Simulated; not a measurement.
**Bands by layer and vacuum level of monolayer T-CdBr2, strain -3 %**

Wanted: the bands by layer, the work function or ionisation potential, and valence spectra of monolayer T-CdBr2, strain -3 %. Spin–orbit coupling is left out of the bands unless a step names it.

Method: DFT, PBEsol, plane-wave PAW, scalar-relativistic; PAW set soft_1.

### 1. Set-up

The cell holds 3 atoms: 2 Br and 1 Cd. Its edges and angles: a = 3.832 Å, b = 3.831 Å, c = 18.112 Å, α = 90.0°, β = 90.0°, γ = 120.0°. It derives from CdBr2. How the cell was made: sheets cut from a layered crystal; 1 sheet; biaxial strain (%): -3. Regions: L1, 1 atom (1 Br); L2, 1 atom (1 Cd); L3, 1 atom (1 Br). Vacuum lies along c.

### 2. Relaxation

The cut or typed positions aren't at rest, and spectra shift with geometry, so the relaxation comes first. A dispersion term is on.

The input, input.yaml:

```yaml
crystal:
  lattice:
    - [3.8315, 0.0, 0.0]
    - [-1.91575, 3.3181763346, 0.0]
    - [0.0, 0.0, 18.1116666666]
  atoms:
    - { symbol: Br, position: [0.333333333, 0.666666667, 0.585902273] }
    - { symbol: Cd, position: [0.666666667, 0.333333333, 0.5] }
    - { symbol: Br, position: [0.0, 0.0, 0.414097727] }
kpoints:
  mp_grid: { grid: [6, 6, 1] }
scf:
  occupations: { method: fermi_dirac, width: 0.02 }
  n_extra_bands: 8
hamiltonian:
  xc: pbesol
  pseudopotentials: { kind: paw, paw: { folder: soft_1 }, xc_functional: pbe }
  dispersion: d3bj
output:
  forces: true
  write_potential: true
  volumetric_format: []
relax:
  f_tol: 0.03
  max_steps: 45
```

On the command line:

```bash
$ dft run input.yaml --threads 4 --pin off --max-ram 11264MiB --backend cpu --events-out ev --progress --plain --runs-dir out
```

Numbers of over 12 decimals in the logs are rounded to 6 here.

What it wrote:

```text
scf.n_extra_bands = 8 over 17 filled bands (N_el = 34.0): the run solves 25 bands
Engine: dft, aarch64-unknown-linux-gnu
Pseudopotentials: kind: paw
Pseudopotential: Br, paw, valence charge 7, recommended cutoff 420 eV (normal), soft_1/Br.paw
Pseudopotential: Cd, paw, valence charge 20, recommended cutoff 420 eV (normal), soft_1/Cd.paw
Functional definition: PBEsol
  exchange = pbesol_x
  correlation = pbesol_c
Crystal: 3 atoms, lattice volume = 230.264 Å³
Basis set: ecut = 420 eV, 4489 PW (Γ), exchange–correlation on 54×54×250 points (8 copies of the dense FFT grid, shifted against one another)
Bands: 25, of which v1, the nominal top of the filled ones, is band 17 counted from 1 (16 counted from 0)
Symmetry: 12 space group operations
Space group: P-3m1 (ITA 164), of the structure as read, at distance tolerance 6.1e-5 Å
k-points: 7 of 36
Non-local potential: Br, projectors of the file, l = 0: 2, l = 1: 2, l = 2: 2
Non-local potential: Cd, projectors of the file, l = 0: 3, l = 1: 2, l = 2: 2, l = 3: 1
PAW form: soft (Blöchl's): semilocal exchange-correlation on the pseudo side does not see the compensation charge
PAW frozen core: Br, regenerated for the run's functional, and the local potential with it (the file was generated under x = pbe(κ = 0.804, μ = 0.219515), c = pbe(β = 0.066725))
PAW frozen core: Cd, regenerated for the run's functional, and the local potential with it (the file was generated under x = pbe(κ = 0.804, μ = 0.219515), c = pbe(β = 0.066725))
PAW one-centre angular grid: Br, 110 points (default); XC on 64 Gauss nodes
PAW one-centre angular grid: Cd, 590 points (default); XC on 64 Gauss nodes
Initial density: superposition of atomic densities (neutral atoms: chi_scale 0, normalization atom)
Initial wavefunctions: pseudopotential atomic-orbital guess
Functional: x = pbesol(κ = 0.804, μ = 0.123457), c = pbesol(β = 0.046)
SCF iter   1: F=—  HF=-13660.524613 eV  |F-HF|=—  |Δ(HF+E_count)|=         —  Δρ=1.55e-2  dr2=1.28e0  ethr=3.10e-3  ⟨swp⟩=8.6  Hψ=980  notcnv=0
preconditioner: auto → Resta (q_TF=auto, 1.984 Å⁻¹)  ε∞=1.9  [insulator: Δε(μ)=3.792 eV  Ē_g=12.967 eV  σ=0.020 eV  W_gap=1.00  n_scr=28 (ndim 8)  ℏωp=12.5 eV  f_vac=0.640  D(μ)=0.00/eV (n_scr^D=0)  ε∞_Penn≈1.9  vacuum switching on, ρ_ref=1.2e-2 e/Å³]
SCF iter   2: F=—  HF=-13660.133414 eV  |F-HF|=—  |Δ(HF+E_count)|=   3.91e-1  Δρ=7.20e-3  dr2=8.67e-2  ethr=3.10e-3  ⟨swp⟩=3.1  Hψ=354  notcnv=0  defer=21
SCF iter   3: F=—  HF=-13660.111110 eV  |F-HF|=—  |Δ(HF+E_count)|=   2.23e-2  Δρ=3.04e-3  dr2=1.57e-2  ethr=2.55e-4  ⟨swp⟩=2.9  Hψ=370  notcnv=0  defer=24
SCF iter   4: F=—  HF=-13660.108621 eV  |F-HF|=—  |Δ(HF+E_count)|=   2.49e-3  Δρ=5.74e-4  dr2=4.29e-4  ethr=4.62e-5  ⟨swp⟩=3.9  Hψ=273  notcnv=0  defer=24
SCF iter   5: F=-13660.108701 eV  HF=-13660.108698 eV  |F-HF|=3.96e-6  |Δ(HF+E_count)|=   7.70e-5  Δρ=5.91e-5  dr2=4.59e-6  ethr=6.62e-8  ⟨swp⟩=10.7  Hψ=1437  notcnv=0
SCF 1 converged in 5 iterations: F = -13660.108701 eV  dr2 = 4.59e-6
  greatest PAW one-centre occupation: 1.000 electrons in one spin orbital (limit 2), on the Cd atom at site 1 (counted from 0), in its partial waves of l = 0
relax step   1: F+E_penalty+E_count = -13660.10870149 eV  Δ(F+E_penalty+E_count) = +0.000e0 eV  max|allowed force component| = 4.071e-1 eV/Å  Δτ_max = 0.0000 Å  (5 SCF iters, dr2 threshold 2.25e-5 eV, accepted)
Initial density: handed on by an earlier stage of this run
Initial wavefunctions: those handed on with the density
iter 1 solved again at ethr=9.15e-5 eV; its pass at ethr=3.10e-3 eV (dr2=3.11e-2 eV) is discarded
SCF iter   1: F=—  HF=-13660.107141 eV  |F-HF|=—  |Δ(HF+E_count)|=         —  Δρ=2.19e-3  dr2=2.58e-2  ethr=9.15e-5  ⟨swp⟩=2.0  Hψ=748  notcnv=0  defer=22
preconditioner: auto → Resta (q_TF=auto, 1.984 Å⁻¹)  ε∞=1.9  [insulator: Δε(μ)=3.166 eV  Ē_g=13.053 eV  σ=0.020 eV  W_gap=1.00  n_scr=28 (ndim 8)  ℏωp=12.5 eV  f_vac=0.629  D(μ)=0.00/eV (n_scr^D=0)  ε∞_Penn≈1.9  vacuum switching on, ρ_ref=1.2e-2 e/Å³]
SCF iter   2: F=—  HF=-13660.100594 eV  |F-HF|=—  |Δ(HF+E_count)|=   6.55e-3  Δρ=1.03e-3  dr2=2.59e-3  ethr=7.59e-5  ⟨swp⟩=2.7  Hψ=238  notcnv=0  defer=22
SCF iter   3: F=—  HF=-13660.099876 eV  |F-HF|=—  |Δ(HF+E_count)|=   7.18e-4  Δρ=4.32e-4  dr2=5.20e-4  ethr=7.61e-6  ⟨swp⟩=2.3  Hψ=222  notcnv=0  defer=22
SCF iter   4: F=—  HF=-13660.099783 eV  |F-HF|=—  |Δ(HF+E_count)|=   9.27e-5  Δρ=8.60e-5  dr2=1.70e-5  ethr=1.53e-6  ⟨swp⟩=2.3  Hψ=246  notcnv=0  defer=22
SCF iter   5: F=-13660.099785 eV  HF=-13660.099785 eV  |F-HF|=1.78e-7  |Δ(HF+E_count)|=   1.68e-6  Δρ=3.02e-5  dr2=1.76e-6  ethr=3.05e-8  ⟨swp⟩=11.9  Hψ=1428  notcnv=0
SCF 2 converged in 5 iterations: F = -13660.099785 eV  dr2 = 1.76e-6
relax step   2: F+E_penalty+E_count = -13660.09978488 eV  Δ(F+E_penalty+E_count) = +8.917e-3 eV  max|allowed force component| = 4.390e-1 eV/Å  Δτ_max = 0.1366 Å  (5 SCF iters, dr2 threshold 1.04e-5 eV, rejected (line search))
SCF iter   1: F=—  HF=-13660.135505 eV  |F-HF|=—  |Δ(HF+E_count)|=         —  Δρ=1.15e-3  dr2=7.50e-3  ethr=1.99e-4  ⟨swp⟩=4.9  Hψ=491  notcnv=0  defer=23
preconditioner: auto → Resta (q_TF=auto, 1.984 Å⁻¹)  ε∞=1.9  [insulator: Δε(μ)=3.305 eV  Ē_g=13.230 eV  σ=0.020 eV  W_gap=1.00  n_scr=28 (ndim 8)  ℏωp=12.5 eV  f_vac=0.638  D(μ)=0.00/eV (n_scr^D=0)  ε∞_Penn≈1.9  vacuum switching on, ρ_ref=1.3e-2 e/Å³]
SCF iter   2: F=—  HF=-13660.133488 eV  |F-HF|=—  |Δ(HF+E_count)|=   2.02e-3  Δρ=5.31e-4  dr2=6.51e-4  ethr=2.20e-5  ⟨swp⟩=2.3  Hψ=292  notcnv=0  defer=23
SCF iter   3: F=—  HF=-13660.133304 eV  |F-HF|=—  |Δ(HF+E_count)|=   1.84e-4  Δρ=2.19e-4  dr2=1.31e-4  ethr=1.92e-6  ⟨swp⟩=2.6  Hψ=251  notcnv=0  defer=23
SCF iter   4: F=—  HF=-13660.133284 eV  |F-HF|=—  |Δ(HF+E_count)|=   1.99e-5  Δρ=4.88e-5  dr2=5.28e-6  ethr=3.85e-7  ⟨swp⟩=2.0  Hψ=243  notcnv=0  defer=23
SCF iter   5: F=—  HF=-13660.133245 eV  |F-HF|=—  |Δ(HF+E_count)|=   3.89e-5  Δρ=1.59e-5  dr2=4.78e-7  ethr=1.55e-8  ⟨swp⟩=2.0  Hψ=275  notcnv=0  defer=23
SCF iter   6: F=-13660.133245 eV  HF=-13660.133245 eV  |F-HF|=1.08e-8  |Δ(HF+E_count)|=   1.82e-7  Δρ=2.44e-6  dr2=1.36e-8  ethr=2.94e-10  ⟨swp⟩=10.0  Hψ=1102  notcnv=0
SCF 3 converged in 6 iterations: F = -13660.133245 eV  dr2 = 1.36e-8
relax step   3: F+E_penalty+E_count = -13660.13324544 eV  Δ(F+E_penalty+E_count) = -2.454e-2 eV  max|allowed force component| = 3.043e-2 eV/Å  Δτ_max = 0.0666 Å  (6 SCF iters, accepted)
SCF iter   1: F=—  HF=-13660.133436 eV  |F-HF|=—  |Δ(HF+E_count)|=         —  Δρ=7.92e-5  dr2=3.23e-5  ethr=1.05e-6  ⟨swp⟩=3.1  Hψ=418  notcnv=0  defer=23
preconditioner: auto → Resta (q_TF=auto, 1.984 Å⁻¹)  ε∞=1.9  [insulator: Δε(μ)=3.341 eV  Ē_g=13.219 eV  σ=0.020 eV  W_gap=1.00  n_scr=28 (ndim 8)  ℏωp=12.5 eV  f_vac=0.638  D(μ)=0.00/eV (n_scr^D=0)  ε∞_Penn≈1.9  vacuum switching on, ρ_ref=1.3e-2 e/Å³]
SCF iter   2: F=—  HF=-13660.133395 eV  |F-HF|=—  |Δ(HF+E_count)|=   4.06e-5  Δρ=3.58e-5  dr2=3.03e-6  ethr=9.49e-8  ⟨swp⟩=2.0  Hψ=256  notcnv=0  defer=23
SCF iter   3: F=—  HF=-13660.133394 eV  |F-HF|=—  |Δ(HF+E_count)|=   7.75e-7  Δρ=1.36e-5  dr2=5.43e-7  ethr=8.90e-9  ⟨swp⟩=2.6  Hψ=241  notcnv=0  defer=23
SCF iter   4: F=-13660.133394 eV  HF=-13660.133394 eV  |F-HF|=3.77e-9  |Δ(HF+E_count)|=   6.29e-8  Δρ=3.41e-6  dr2=2.73e-8  ethr=2.94e-10  ⟨swp⟩=10.0  Hψ=1123  notcnv=0
SCF 4 converged in 4 iterations: F = -13660.133394 eV  dr2 = 2.73e-8
relax step   4: F+E_penalty+E_count = -13660.13339421 eV  Δ(F+E_penalty+E_count) = -1.488e-4 eV  max|allowed force component| = 2.434e-4 eV/Å  Δτ_max = 0.0048 Å  (4 SCF iters, accepted)
NSCF: frozen V_eff on 7 k-points
the band table was solved once a step of the walk had ended and its energy, with any forces and stress, was formed, with the checks that follow a solve (1347 applications of the Hamiltonian). They found nothing against the state; the energy, forces and stress were not computed again (output.eigenvalues in the input reference)
SCF converged after 4 iterations
Free energy (F): -13660.133394 eV
Harris-Foulkes:  -13660.133394 eV  (|F-HF|=3.77e-9)
Internal energy: -13660.133394 eV  (E = F + TS)
E sigma→0 (E₀):  -13660.133394 eV
Fermi energy:    -1.046646 eV
--- Per-component energies (eV) ---
  E_band       = -808.682034
  E_kinetic    = 704.250693
  E_local      = -19153.587347  (includes V_loc(G=0)·N_el)
  E_nonlocal   = 228.897854
  E_hartree    = 9197.124451
  E_xc         = -544.803950
  E_vxc        = -413.109672  (∫ρ·V_xc dr)
  E_paw        = -8568.999104  (= ΣΔE_a)
  E_vpaw       = -569.401055  (= ΣTr[D̂ρ^β])
  E_aug_tail   = 0.000325  (compensation charges beyond the density's cutoff)
  E_ewald      = 4476.973183
  E_disp       = -0.516003  (pairwise vdW)
  E_core_change = 0.526503  (= ΣΔE_core)
  E_smearing   = -0.000000  (= −TS)
  E_closure    = -0.000000  (closes the sum)
  Σ components = -13660.133394   (vs F -13660.133394, Δ=0.00e0)
--- Forces (eV/Å), atoms counted from 1 ---
  atom   1  Br    -0.00000000     0.00000000    -0.00024341
  atom   2  Cd     0.00000000     0.00000000     0.00000000
  atom   3  Br    -0.00000000    -0.00000000     0.00024341
  max |Σ_I F_I| component: 3.70e-17 eV/Å
--- Band table (eV; the first three rows and the last of 7) ---
  k-point 0: bands = [... 13 lower, -3.2033, -3.2033, -2.7255, -2.7255, 0.6171, 2.5492, 3.9875, 4.0401, ... 4 higher]
  k-point 1: bands = [... 13 lower, -3.8191, -3.4906, -3.4622, -2.8033, 1.3487, 3.4562, 4.1319, 4.3387, ... 4 higher]
  k-point 2: bands = [... 13 lower, -4.4569, -3.9591, -3.4010, -2.9255, 1.3633, 3.1983, 4.8452, 5.1796, ... 4 higher]
  k-point 6: bands = [... 13 lower, -5.2466, -5.0419, -3.4478, -3.4478, 1.5910, 4.2932, 4.2932, 6.6312, ... 4 higher]
--- Relaxed structure (4 steps of the walk, 3 accepted, 0 SCFs on fresh bases) ---
  F+E_penalty+E_count = -13660.13339421 eV   max|allowed force component| = 2.434e-4 eV/Å
  atoms:
    - { symbol: Br, position: [0.333333, 0.666667, 0.589312] }
    - { symbol: Cd, position: [0.666667, 0.333333, 0.5] }
    - { symbol: Br, position: [-1.2146105490354442e-18, 0, 0.410688] }
```

The job ended after 3 s (4 threads of Arm Neoverse V1, shared host; peak memory 0.47 GiB; 9.2 s of CPU time).

The steps of the relaxation:

```csv
step,energy less that of the first step (eV),largest force component (eV/Å)
1,0.0000,0.4071
2,0.0089,0.4390
3,-0.0245,0.0304
4,-0.0247,0.0002
```

Relaxation step 2 was tried and not accepted.

Forces are held to the 12 operations that the run works with; a distortion that breaks them can't arise in this run.

The atoms that moved most (Å):

```csv
atom,dx,dy,dz,length
Br1,0.000,0.000,0.062,0.062
Br3,0.000,0.000,-0.062,0.062
```

Final coordinates:

```xyz
3
Lattice="3.8315 0.0000 0.0000 -1.9158 3.3182 0.0000 0.0000 0.0000 18.1117" Properties=species:S:1:pos:R:3
Br    0.0000    2.2121   10.6734
Cd    1.9157    1.1061    9.0558
Br    0.0000    0.0000    7.4382
```

This step gave:

| Quantity | Value |
| --- | --- |
| free energy | -13660.1334 eV |
| Fermi energy | -1.047 eV |
| symmetry operations | 12 |
| gap on the k-mesh | 3.343 eV |
| ionisation potential, upper face | 6.942 eV |
| upper vacuum level less the lowest empty level (Kohn–Sham affinity) | 3.600 eV |
| ionisation potential, lower face | 6.942 eV |

The relaxation ends 8.2 meV an atom lower, with a largest force component of 2.4e-4 eV/Å.

### 3. Bands by layer

The main run: bands along the zone's path, the projected DOS and the planar potential.

The input, input.yaml:

```yaml
crystal:
  lattice:
    - [3.8315, 0.0, 0.0]
    - [-1.91575, 3.3181763346, 0.0]
    - [0.0, 0.0, 18.1116666666]
  atoms:
    - { symbol: Br, position: [0.3333333333, 0.6666666667, 0.5893124983] }
    - { symbol: Cd, position: [0.6666666667, 0.3333333333, 0.5] }
    - { symbol: Br, position: [0.0, 0.0, 0.4106875017] }
kpoints:
  mp_grid: { grid: [12, 12, 1] }
scf:
  occupations: { method: fermi_dirac, width: 0.02 }
  n_extra_bands: 8
hamiltonian:
  xc: pbesol
  pseudopotentials: { kind: paw, paw: { folder: soft_1 }, xc_functional: pbe }
output:
  forces: true
  write_potential: true
  volumetric_format: []
  dos:
    projected: true
    de: 0.05
    e_range: [-30, 12]
    method: { smearing: { sigma: 0.12, scheme: gaussian } }
  eigenstates:
    kpoints:
      - [0.33333333, 0.33333333, 0.0]
      - [0.31666667, 0.31666667, 0.0]
      - [0.3, 0.3, 0.0]
      - [0.28333333, 0.28333333, 0.0]
      - [0.26666667, 0.26666667, 0.0]
      - [0.25, 0.25, 0.0]
      # [... 40 more points ...]
      - [0.36666667, 0.26666667, 0.0]
      - [0.35, 0.3, 0.0]
    e_range: [-8.0, 6.0]
    unfold:
      supercell_matrix: [[1, 0, 0], [0, 1, 0], [0, 0, 1]]
      layers:
        axis: 3
        edges: [0.189836, 0.433015, 0.466872, 0.533128, 0.566984, 0.810164]
```

What it wrote:

```text
[...]
Crystal: 3 atoms, lattice volume = 230.264 Å³
Basis set: ecut = 420 eV, 4489 PW (Γ), exchange–correlation on 54×54×250 points (8 copies of the dense FFT grid, shifted against one another)
Bands: 25, of which v1, the nominal top of the filled ones, is band 17 counted from 1 (16 counted from 0)
Symmetry: 12 space group operations
[...]
k-points: 19 of 144
[...]
SCF iter   1: F=—  HF=-13660.053394 eV  |F-HF|=—  |Δ(HF+E_count)|=         —  Δρ=1.56e-2  dr2=1.37e0  ethr=3.10e-3  ⟨swp⟩=8.1  Hψ=2650  notcnv=0
[...]
SCF iter   7: F=-13659.618257 eV  HF=-13659.618257 eV  |F-HF|=7.28e-10  |Δ(HF+E_count)|=   6.71e-8  Δρ=1.19e-6  dr2=2.71e-9  ethr=1.44e-10  ⟨swp⟩=8.8  Hψ=3202  notcnv=0
SCF 1 converged in 7 iterations: F = -13659.618257 eV  dr2 = 2.71e-9
[...]
NSCF: frozen V_eff on 48 k-points
SCF converged after 7 iterations
Free energy (F): -13659.618257 eV
[...]
Internal energy: -13659.618257 eV  (E = F + TS)
E sigma→0 (E₀):  -13659.618257 eV
Fermi energy:    -1.040942 eV
[...]
--- Forces (eV/Å), atoms counted from 1 ---
  atom   1  Br     0.00000000     0.00000000     0.03756232
  atom   2  Cd     0.00000000     0.00000000     0.00000000
  atom   3  Br     0.00000000    -0.00000000    -0.03756232
  max |Σ_I F_I| component: 4.21e-30 eV/Å
--- Band table (eV; the first three rows and the last of 19) ---
  k-point 0: bands = [... 13 lower, -3.2041, -3.2041, -2.7264, -2.7264, 0.6166, 2.5486, 3.9868, 4.0399, ... 4 higher]
  k-point 1: bands = [... 13 lower, -3.4716, -3.2737, -2.9737, -2.7493, 0.8652, 2.8783, 4.0378, 4.1164, ... 4 higher]
  k-point 2: bands = [... 13 lower, -3.8199, -3.4914, -3.4630, -2.8042, 1.3481, 3.4557, 4.1314, 4.3384, ... 4 higher]
  k-point 18: bands = [... 13 lower, -5.2473, -5.0427, -3.4486, -3.4486, 1.5904, 4.2927, 4.2927, 6.6306, ... 4 higher]
```

Run time: 4.6 s. Hardware: 4 threads; peak memory 0.53 GiB; 17 s of CPU time.

Numbers from this step:

* free energy: -13659.6183 eV
* Fermi energy: -1.041 eV
* zero of energy: valence-band maximum
* share of occupied states in no projected shell: 0.0083 of the occupied states in the window
* ionisation potential, upper face: 6.943 eV
* ionisation potential, lower face: 6.943 eV

A(k,E), total over k along the path and E. Zero: valence-band maximum.

Ten even steps from '0' (0.0 eV⁻¹) to '9' (5.3 eV⁻¹), each cell a mean:
```
000000000120002301223233310000
000000000003330000000000000000
000011110000000000000000000000
333211112200000133232000013233
000000000022123100000232210000
000000000000100000000000000000
000000000000000000000000000000
000000000000000000000000000000
000000000000000000000000000000
000000000000000000000000000000
000000000012321000000000000000
001333455568986333223444431000
654334433663135786533211123556
000133256423332353433333310000
023323630000000002222333465420
866532000000000000131000000268
000000000000000000002331232310
322223322222222222332322223223
000000000000000000000011100000
000000000000000000000000000000
000000000000000000000000000000
000000000000000000000000000000
```
Columns: k along the path (Å⁻¹) from 0 to 2.59; rows upwards: E (eV) from -6.01 to 6.03.

A(k,E), top over k along the path and E. Zero: valence-band maximum.

Ten even steps from '_' (0.00 eV⁻¹) to '@' (1.96 eV⁻¹), each cell a mean:
```
____________________::______..::____..::::..::::::__________
______________________::::::________________________________
__________....______________________________________________
::::::......__......__________..::....::..__________::....::
____________________........::____________..::......________
____________________________________________________________
____________________________________________________________
____________________________________________________________
____________________________________________________________
____________________________________________________________
______________________::--::..______________________________
____..::::::--++++++**%%@@%%**------::::--========--..______
++++--::----==::::++**--..--++####++==--::::........--====++
______..::--::==**--..::::::::--==--------::----::__________
__::--::::::++::__________________::..::::::------++++--..__
##++++==--::________________________..::______________..++##
________________________________________::::::....::::::..__
::........::..........................::..::........::....::
____________________________________________________________
____________________________________________________________
____________________________________________________________
____________________________________________________________
```
Columns: k along the path (Å⁻¹) from 0 to 2.59; rows upwards: E (eV) from -6.01 to 6.03.

A(k,E), middle over k along the path and E. Zero: valence-band maximum.

Values in eV⁻¹, 12 rows by 16 columns, each cell a mean:
```
0.01 0.01 0.01 0.01 0.01 0.08 0.10 0.10 0.06 0.11 0.22 0.21 0.25 0.15 0.01 0.01
0.34 0.32 0.28 0.27 0.16 0.01 0.01 0.01 0.10 0.25 0.19 0.02 0.01 0.02 0.22 0.32
0.02 0.02 0.01 0.01 0.05 0.19 0.19 0.20 0.14 0.02 0.11 0.25 0.28 0.27 0.09 0.02
0.00 0.00 0.00 0.00 0.00 0.00 0.01 0.01 0.00 0.00 0.00 0.00 0.01 0.00 0.00 0.00
0.00 0.00 0.00 0.00 0.00 0.00 0.00 0.00 0.00 0.00 0.00 0.00 0.00 0.00 0.00 0.00
0.01 0.01 0.01 0.01 0.01 0.03 0.08 0.05 0.02 0.01 0.01 0.01 0.01 0.01 0.01 0.01
0.26 0.22 0.21 0.20 0.17 0.24 0.19 0.22 0.22 0.23 0.20 0.23 0.21 0.20 0.22 0.25
0.03 0.12 0.14 0.28 0.25 0.11 0.11 0.10 0.16 0.17 0.17 0.23 0.26 0.28 0.14 0.03
0.35 0.30 0.22 0.07 0.01 0.01 0.01 0.01 0.01 0.05 0.14 0.08 0.02 0.04 0.23 0.36
0.22 0.20 0.23 0.24 0.22 0.24 0.23 0.23 0.23 0.22 0.24 0.32 0.30 0.33 0.26 0.22
0.01 0.01 0.01 0.01 0.01 0.01 0.01 0.01 0.01 0.01 0.01 0.02 0.02 0.02 0.01 0.01
0.00 0.00 0.00 0.00 0.00 0.00 0.00 0.00 0.00 0.00 0.00 0.00 0.00 0.00 0.00 0.00
```
Columns: k along the path (Å⁻¹) from 0 to 2.59; rows upwards: E (eV) from -6.01 to 6.03.

(Continued in part 2 of 2.)

[Logs are printed without paths, hosts, clocks, repeated set-up lines and the standing remarks that a program may print on its own settings, such as how far it seeks lower states.]

[Hosts, paths, dates, database ids (printed as entryN), source tags and the programs' standing remarks are cut or masked in the printed files.]

[Maps of the electrostatic potential energy from the program leave out the sawtooth potential of an applied field or a dipole correction, so their vacuum need not be flat; work functions include it.]
